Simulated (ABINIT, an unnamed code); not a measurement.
# PbI2 (P-3m1): bands and cutoff in G0W0 with ABINIT

Wanted: a converged G0W0 gap of PbI2 (P-3m1), or an estimate of the limit.

Main program and level: ABINIT 10.8.3; PBE and many-body steps on it, plane waves.

### 1. The starting structure

The structure is trigonal, space group P-3m1 (No. 164). The conventional cell has a = 4.555 Å, b = 4.555 Å, c = 6.977 Å, α = 90.00°, β = 90.00°, γ = 120.00°. Nearest to Pb lie 6 I at 3.21 Å. I has 3 Pb at 3.21 Å nearest. Farther neighbours and most contacts between anions are not listed.

As a file:

```cif
data_structure
_symmetry_space_group_name_H-M 'P-3m1'
_symmetry_Int_Tables_number 164
_cell_length_a 4.5550
_cell_length_b 4.5550
_cell_length_c 6.9770
_cell_angle_alpha 90.000
_cell_angle_beta 90.000
_cell_angle_gamma 120.000
_cell_volume 125.36
loop_
_atom_site_label
_atom_site_type_symbol
_atom_site_symmetry_multiplicity
_atom_site_Wyckoff_symbol
_atom_site_fract_x
_atom_site_fract_y
_atom_site_fract_z
_atom_site_occupancy
Pb1 Pb 1 a 0.00000 0.00000 0.00000 1
I1 I 2 d 0.33333 0.66667 0.26500 1
```

The cell and positions come from the Crystallography Open Database and are kept as given unless a step says otherwise. Spin-orbit coupling is left out unless a step names it.

### 2. Empty states on the mesh, 3×3×2 mesh, 261 bands

This step: ABINIT 10.8.3; DFT, PBE, plane waves, norm-conserving pseudopotentials.

The sums over transitions need many empty states on a uniform mesh; this step solves for them.

The input, run.abi:

```
acell 3*1.0 Angstrom
rprim 
  4.554999999978 0.000000000005 0.000000000000
  -2.277499999993 3.944745714217 0.000000000000
  0.000000000000 0.000000000000 6.977000000000
ntypat 2
znucl 82 53
natom 3
typat 1 2 2
xred 
  0.000000000000 0.000000000000 0.000000000000
  0.333333333333 0.666666666667 0.265000000000
  0.666666666667 0.333333333333 0.735000000000
pp_dirpath "pseudos"
pseudos "Pb.upf, I.upf"
ecut 34
ngkpt 3 3 2
nshiftk 1
shiftk 0 0 0
kptopt 1
chksymbreak 0
iscf -2
irdden 1
istwfk *1
nband 261
nbdbuf 22
tolwfr 1e-09
nstep 60
prtvol 0
indata_prefix "in"
outdata_prefix "out"
tmpdata_prefix "tmp"
```

The run is started by

```console
OMP_NUM_THREADS=1 mpirun -n 4 abinit run.abi > log
```

Numbers of over 12 decimals in the logs are rounded to 6 here.

Log:

```text
.Version 10.8.3 of ABINIT. v10.8.2 released Aug 2026.

 Symmetries : space group P-3 m 1 (#164); Bravais hP (primitive hexag.)
[... echo of the input left out ...]
== DATASET  1 ==================================================================
-   mpi_nproc: 4, omp_nthreads: 1 (-1 if OMP is not activated)

--- !DatasetInfo
iteration_state: {dtset: 1, }
dimensions: {natom: 3, nkpt: 6, mband: 261, nsppol: 1, nspinor: 1, nspden: 1, mpw: 8051, }
cutoff_energies: {ecut:  34.0, pawecutdg:  -1.0, }
[...]
2.87788    2.88647    2.88647    2.88998    2.88998    2.89608    2.90066    2.90066
   2.90588    2.91380    2.91809    2.91809    2.93682    2.93682    2.94145    2.95622
   2.95625    2.97800    2.99049    3.00335    3.00498
 prteigrs : prtvol=0 or 1, do not print more k-points.

== END DATASET(S) ==============================================================
================================================================================

 -outvars: echo values of variables after computation  --------
            nband         261
             nkpt           6
          spgroup         164
 [... the other variables as echoed above ...]

 Calculation completed.
```

Wall time 5.6 min (4 MPI ranks of Intel Xeon 6975P-C (Granite Rapids), shared host); peak memory 0.6 GiB.

Numbers from this step:

* gap: 2.233 eV
* k of the valence top: 0, 0, 0.5
* k of the conduction bottom: 0, 0, 0.5
* least direct gap: 2.233 eV
* k points computed: 6
* lowest point of the top converged band, above the valence top: 71.2421 eV

On this mesh the gap is 2.233 eV.

The density comes from a self-consistent run that is not shown.

### 3. Screening, 3×3×2 mesh, 61 bands, screening to 62.6 eV

The RPA dielectric matrix is built and inverted for each q.

This step: RPA screening on PBE, plane waves, norm-conserving pseudopotentials.

Edit run.abi of step 2 so:

```diff
@@ -21,10 +21,11 @@
 chksymbreak 0
-iscf -2
-irdden 1
 istwfk *1
-nband 261
-nbdbuf 22
-tolwfr 1e-09
-nstep 60
-prtvol 0
+occopt 1
+irdwfk 1
+optdriver 3
+nband 61
+ecuteps 2.3
+inclvkb 2
+awtr 1
+symchi 1
 indata_prefix "in"
```

Log:

```text
.Version 10.8.3 of ABINIT. v10.8.2 released Aug 2026.

 Symmetries : space group P-3 m 1 (#164); Bravais hP (primitive hexag.)
[... echo of the input left out ...]
== DATASET  1 ==================================================================
-   mpi_nproc: 4, omp_nthreads: 1 (-1 if OMP is not activated)

--- !DatasetInfo
iteration_state: {dtset: 1, }
dimensions: {natom: 3, nkpt: 6, mband: 61, nsppol: 1, nspinor: 1, nspden: 1, mpw: 8051, }
cutoff_energies: {ecut:  34.0, pawecutdg:  -1.0, }
electrons: {nelect:   7.20000000E+01, charge:   0.00000000E+00, occopt:   1.00000000E+00, tsmear:   1.00000000E-02, }

 SCREENING: Calculation of the susceptibility and dielectric matrices

 Based on a program developped by R.W. Godby, V. Olevano, G. Onida, and L. Reining.
 Incorporated in ABINIT by V. Olevano, G.-M. Rignanese, and M. Torrent.
.Using double precision arithmetic ; gwpc =  8

[... cell and pseudopotentials left out ...]
--------------------------------------------------------------------------------

 ==== K-mesh for the wavefunctions ====
 Number of points in the irreducible wedge :     6
[... list of points left out ...]
 Together with 12 symmetry operations and time-reversal symmetry
 yields    18 points in the full Brillouin Zone.

 ==== Q-mesh for the screening function ====
 Number of points in the irreducible wedge :     6
[... list of points left out ...]
 Together with 12 symmetry operations and time-reversal symmetry
 yields    18 points in the full Brillouin Zone.

 setmesh: FFT mesh size selected  =    25x   25x   45
          total number of points  =        28125

 vcoul_init : cutoff-mode = AUXILIARY_FUNCTION
 q-points for optical limit:   1
     1)      0.000010    0.000020    0.000030

- screening: taking advantage of time-reversal symmetry
- Maximum band index for partially occupied states nbvw = 36
- Remaining bands to be divided among processors   nbcw = 25
- Number of bands treated by each node ~6

 Number of electrons calculated from density =   72.0000; Expected =   72.0000
 average of density, n =  0.085106
 r_s =    1.4103
 omega_plasma =   28.1407 [eV]

 calculating chi0 at frequencies [eV] :
  1    0.000000E+00    0.000000E+00
  2    0.000000E+00    2.814074E+01

--------------------------------------------------------------------------------
  q-point number  1        q = ( 0.000000, 0.000000, 0.000000) [r.l.u.]
--------------------------------------------------------------------------------
[... chi0 elements left out ...]
 For q-point:  0.000010 0.000020 0.000030
  dielectric constant =   6.0561
  dielectric constant without local fields =   7.4225

  Average fulfillment of the sum rule on Im[epsilon] for q-point    1 :     19.01  [%]
[... wings left out ...]
  q-point number  2        q = ( 0.333333, 0.000000, 0.000000) [r.l.u.]
--------------------------------------------------------------------------------
[... chi0 elements left out ...]
  Average fulfillment of the sum rule on Im[epsilon] for q-point    2 :     23.61  [%]

 [... 4 further q-points ...]
```

Run time: 23 s. Hardware: 4 MPI ranks; peak memory 1.1 GiB.

Numbers from this step:

```yaml
eps_infinity_with_local_fields_on_this_mesh_along_the_program_s_q_direction: 6.056
the_same_without_local_fields: 7.423
plasma_frequency: 28.14 eV
plane_waves_in_the_screening_matrix: 135
```

Local fields lower ε∞ by 18 %. On a Γ-centred mesh this coarse the value itself is usually too large, while a short band sum pulls it down.

### 4. 61 bands, 62.6 eV

The self-energy is evaluated for the states that the input lists, and the levels follow from it, in one-shot runs by the linearised quasiparticle equation.

This step: G0W0 on PBE, plane waves, norm-conserving pseudopotentials.

Edit run.abi of step 3 so:

```diff
@@ -24,8 +24,17 @@
 irdwfk 1
-optdriver 3
+optdriver 4
 nband 61
+gwcalctyp 0
+ecutsigx 34
+symsigma 1
+nkptgw 2
+kptgw 
+  0.0000000000 0.0000000000 0.5000000000
+  0.0000000000 0.0000000000 0.0000000000
+bdgw 
+  34 39
+  34 39
 ecuteps 2.3
-inclvkb 2
-awtr 1
-symchi 1
+irdscr 1
+ppmodel 1
 indata_prefix "in"
```

Log:

```text
.Version 10.8.3 of ABINIT. v10.8.2 released Aug 2026.

 Symmetries : space group P-3 m 1 (#164); Bravais hP (primitive hexag.)
[... echo of the input left out ...]
== DATASET  1 ==================================================================
-   mpi_nproc: 4, omp_nthreads: 1 (-1 if OMP is not activated)

--- !DatasetInfo
iteration_state: {dtset: 1, }
dimensions: {natom: 3, nkpt: 6, mband: 61, nsppol: 1, nspinor: 1, nspden: 1, mpw: 8051, }
cutoff_energies: {ecut:  34.0, pawecutdg:  -1.0, }
electrons: {nelect:   7.20000000E+01, charge:   0.00000000E+00, occopt:   1.00000000E+00, tsmear:   1.00000000E-02, }

 SIGMA: Calculation of the GW corrections

 Based on a program developped by R.W. Godby, V. Olevano, G. Onida, and L. Reining.
 Incorporated in ABINIT by V. Olevano, G.-M. Rignanese, and M. Torrent.
.Using double precision arithmetic ; gwpc =  8

[... cell and pseudopotentials left out ...]
--------------------------------------------------------------------------------

 ==== K-mesh for the wavefunctions ====
 Number of points in the irreducible wedge :     6
[... list of points left out ...]
 Together with 12 symmetry operations and time-reversal symmetry
 yields    18 points in the full Brillouin Zone.

 ==== Q-mesh for screening function ====
 Number of points in the irreducible wedge :     6
[... list of points left out ...]
 Together with 12 symmetry operations and time-reversal symmetry
 yields    18 points in the full Brillouin Zone.

 vcoul_init : cutoff-mode = AUXILIARY_FUNCTION
 q-points for optical limit:   1
     1)      0.000010    0.000020    0.000030
 setmesh: FFT mesh size selected  =    40x   40x   72
          total number of points  =       115200

 Number of electrons calculated from density =   72.0000; Expected =   72.0000
 average of density, n =  0.085106
 r_s =    1.4103
 omega_plasma =   28.1407 [eV]

 === KS Band Gaps ===
  >>>> For spin  1
   Minimum direct gap =   2.2328 [eV], located at k-point      :   0.0000  0.0000  0.5000
   Fundamental gap    =   2.2328 [eV], Top of valence bands at :   0.0000  0.0000  0.5000
                                       Bottom of conduction at :   0.0000  0.0000  0.5000
 SIGMA fundamental parameters:
 PLASMON POLE MODEL  1
 number of plane-waves for SigmaX                 8051
 number of plane-waves for SigmaC and W            135
 number of plane-waves for wavefunctions          8051
 number of bands                                    61
 number of independent spin polarizations            1
 number of spinorial components                      1
 number of k-points in IBZ                           6
 number of q-points in IBZ                           6
 number of symmetry operations                      12
 number of k-points in BZ                           18
 number of q-points in BZ                           18
 number of frequencies for dSigma/dE                 9
 frequency step for dSigma/dE [eV]                0.25
 number of omega for Sigma on real axis              0
 max omega for Sigma on real axis  [eV]           0.00
 zcut for avoiding poles [eV]                     0.10

 EPSILON^-1 parameters (SCR file):
 dimension of the eps^-1 matrix on file            135
 dimension of the eps^-1 matrix used               135
 number of plane-waves for wavefunctions          8051
 number of bands                                    61
 number of q-points in IBZ                           6
 number of frequencies                               2
 number of real frequencies                          1
 number of imag frequencies                          1

 matrix elements of self-energy operator (all in [eV])

 Perturbative Calculation

--- !SelfEnergy_ee
iteration_state: {dtset: 1, }
kpoint     : [   0.000,    0.000,    0.500, ]
spin       : 1
KS_gap     :    2.233
QP_gap     :    2.918
Delta_QP_KS:    0.685
data: !SigmaeeData |
     Band     E0 <VxcDFT>   SigX SigC(E0)      Z dSigC/dE  Sig(E)    E-E0       E
       34   3.210 -13.620 -16.287   2.759   0.795  -0.257 -13.547   0.073   3.284
       35   3.210 -13.620 -16.287   2.759   0.795  -0.257 -13.547   0.073   3.284
       36   3.967 -13.940 -15.801   2.274   0.805  -0.242 -13.608   0.332   4.300
       37   6.200  -9.975  -6.274  -2.470   0.826  -0.211  -8.958   1.017   7.217
       38   7.162 -10.947  -7.105  -2.261   0.822  -0.217  -9.648   1.299   8.461
       39   7.162 -10.947  -7.105  -2.261   0.822  -0.217  -9.648   1.299   8.461

--- !SelfEnergy_ee
iteration_state: {dtset: 1, }
kpoint     : [   0.000,    0.000,    0.000, ]
spin       : 1
KS_gap     :    3.191
QP_gap     :    4.092
Delta_QP_KS:    0.900
data: !SigmaeeData |
     Band     E0 <VxcDFT>   SigX SigC(E0)      Z dSigC/dE  Sig(E)    E-E0       E
[...]
37   6.446 -10.164  -6.464  -2.412   0.823  -0.215  -9.103   1.061   7.507
       38   7.345 -11.219  -7.298  -2.273   0.820  -0.219  -9.867   1.352   8.697
       39   7.345 -11.219  -7.298  -2.273   0.820  -0.219  -9.867   1.352   8.697

== END DATASET(S) ==============================================================
================================================================================

 -outvars: echo values of variables after computation  --------
           etotal      0.0000000000E+00
            nband          61
             nkpt           6
          spgroup         164
 [... the other variables as echoed above ...]

 Calculation completed.
```

Wall time 5.5 s (4 MPI ranks); peak memory 1 GiB.

This step gave:

* G0W0 gap on the points computed: 2.917 eV
* starting gap on the mesh: 2.233 eV
* k of the valence top: 0, 0, 0.5
* k of the conduction bottom: 0, 0, 0.5
* Z at the valence top: 0.805
* Z at the conduction bottom: 0.826
* least direct G0W0 gap on the computed points: 2.917 eV

The gap on the mesh goes from 2.23 eV to 2.92 eV, a correction of +0.68 eV.

### 5. Screening, 3×3×2 mesh, 119 bands, screening to 114.3 eV

This step: RPA screening on PBE, plane waves, norm-conserving pseudopotentials.

Edit run.abi of step 4 so:

```diff
@@ -24,17 +24,8 @@
 irdwfk 1
-optdriver 4
-nband 61
-gwcalctyp 0
-ecutsigx 34
-symsigma 1
-nkptgw 2
-kptgw 
-  0.0000000000 0.0000000000 0.5000000000
-  0.0000000000 0.0000000000 0.0000000000
-bdgw 
-  34 39
-  34 39
-ecuteps 2.3
-irdscr 1
-ppmodel 1
+optdriver 3
+nband 119
+ecuteps 4.2
+inclvkb 2
+awtr 1
+symchi 1
 indata_prefix "in"
```

Log:

```text
.Version 10.8.3 of ABINIT. v10.8.2 released Aug 2026.

 Symmetries : space group P-3 m 1 (#164); Bravais hP (primitive hexag.)
[... echo of the input left out ...]
== DATASET  1 ==================================================================
-   mpi_nproc: 4, omp_nthreads: 1 (-1 if OMP is not activated)

--- !DatasetInfo
iteration_state: {dtset: 1, }
dimensions: {natom: 3, nkpt: 6, mband: 119, nsppol: 1, nspinor: 1, nspden: 1, mpw: 8051, }
cutoff_energies: {ecut:  34.0, pawecutdg:  -1.0, }
electrons: {nelect:   7.20000000E+01, charge:   0.00000000E+00, occopt:   1.00000000E+00, tsmear:   1.00000000E-02, }

 SCREENING: Calculation of the susceptibility and dielectric matrices

 Based on a program developped by R.W. Godby, V. Olevano, G. Onida, and L. Reining.
 Incorporated in ABINIT by V. Olevano, G.-M. Rignanese, and M. Torrent.
.Using double precision arithmetic ; gwpc =  8

[... cell and pseudopotentials left out ...]
--------------------------------------------------------------------------------

 ==== K-mesh for the wavefunctions ====
 Number of points in the irreducible wedge :     6
[... list of points left out ...]
 Together with 12 symmetry operations and time-reversal symmetry
 yields    18 points in the full Brillouin Zone.

 ==== Q-mesh for the screening function ====
 Number of points in the irreducible wedge :     6
[... list of points left out ...]
 Together with 12 symmetry operations and time-reversal symmetry
 yields    18 points in the full Brillouin Zone.

 setmesh: FFT mesh size selected  =    27x   27x   48
          total number of points  =        34992

 vcoul_init : cutoff-mode = AUXILIARY_FUNCTION
 q-points for optical limit:   1
     1)      0.000010    0.000020    0.000030

- screening: taking advantage of time-reversal symmetry
- Maximum band index for partially occupied states nbvw = 36
- Remaining bands to be divided among processors   nbcw = 83
- Number of bands treated by each node ~20

 Number of electrons calculated from density =   72.0000; Expected =   72.0000
 average of density, n =  0.085106
 r_s =    1.4103
 omega_plasma =   28.1407 [eV]

 calculating chi0 at frequencies [eV] :
  1    0.000000E+00    0.000000E+00
  2    0.000000E+00    2.814074E+01

--------------------------------------------------------------------------------
  q-point number  1        q = ( 0.000000, 0.000000, 0.000000) [r.l.u.]
--------------------------------------------------------------------------------
[... chi0 elements left out ...]
 For q-point:  0.000010 0.000020 0.000030
  dielectric constant =   6.0763
  dielectric constant without local fields =   7.5288

  Average fulfillment of the sum rule on Im[epsilon] for q-point    1 :     48.85  [%]
[... wings left out ...]
  q-point number  2        q = ( 0.333333, 0.000000, 0.000000) [r.l.u.]
--------------------------------------------------------------------------------
[... chi0 elements left out ...]
  Average fulfillment of the sum rule on Im[epsilon] for q-point    2 :     54.31  [%]

 [... 4 further q-points ...]
```

Elapsed: 65 s, on 4 MPI ranks; peak memory 1.4 GiB.

Numbers from this step:

```
ε∞ with local fields, on this mesh, along the program's q direction : 6.076
the same without local fields                                       : 7.529
plasma frequency                                                    : 28.14 eV
plane waves in the screening matrix                                 : 313
```

[end of part 1 of 2]

[Paths, hosts, dates, memory and timing lines, banners, echoed tables and standing remarks are left out of the program output.]

[Logs are printed without paths, hosts, clocks, repeated set-up lines and the standing remarks that a program may print on its own settings, such as how far it seeks lower states.]

[Runs of the session that timed out or met a known fault of the program may be left out.]

[Hosts, paths, dates, database ids (printed as entryN), source tags and the programs' standing remarks are cut or masked in the printed files.]

[G0W0 gaps are taken among the corrected bands and points alone; a level outside them can change the order at an edge.]

[Where the unnamed code stands beside ABINIT at settings called matched, ABINIT's density can come from a denser mesh and the files from another edition; pairs whose starting gaps differed by over 0.03 eV were left out, so agreement reads better than it is.]
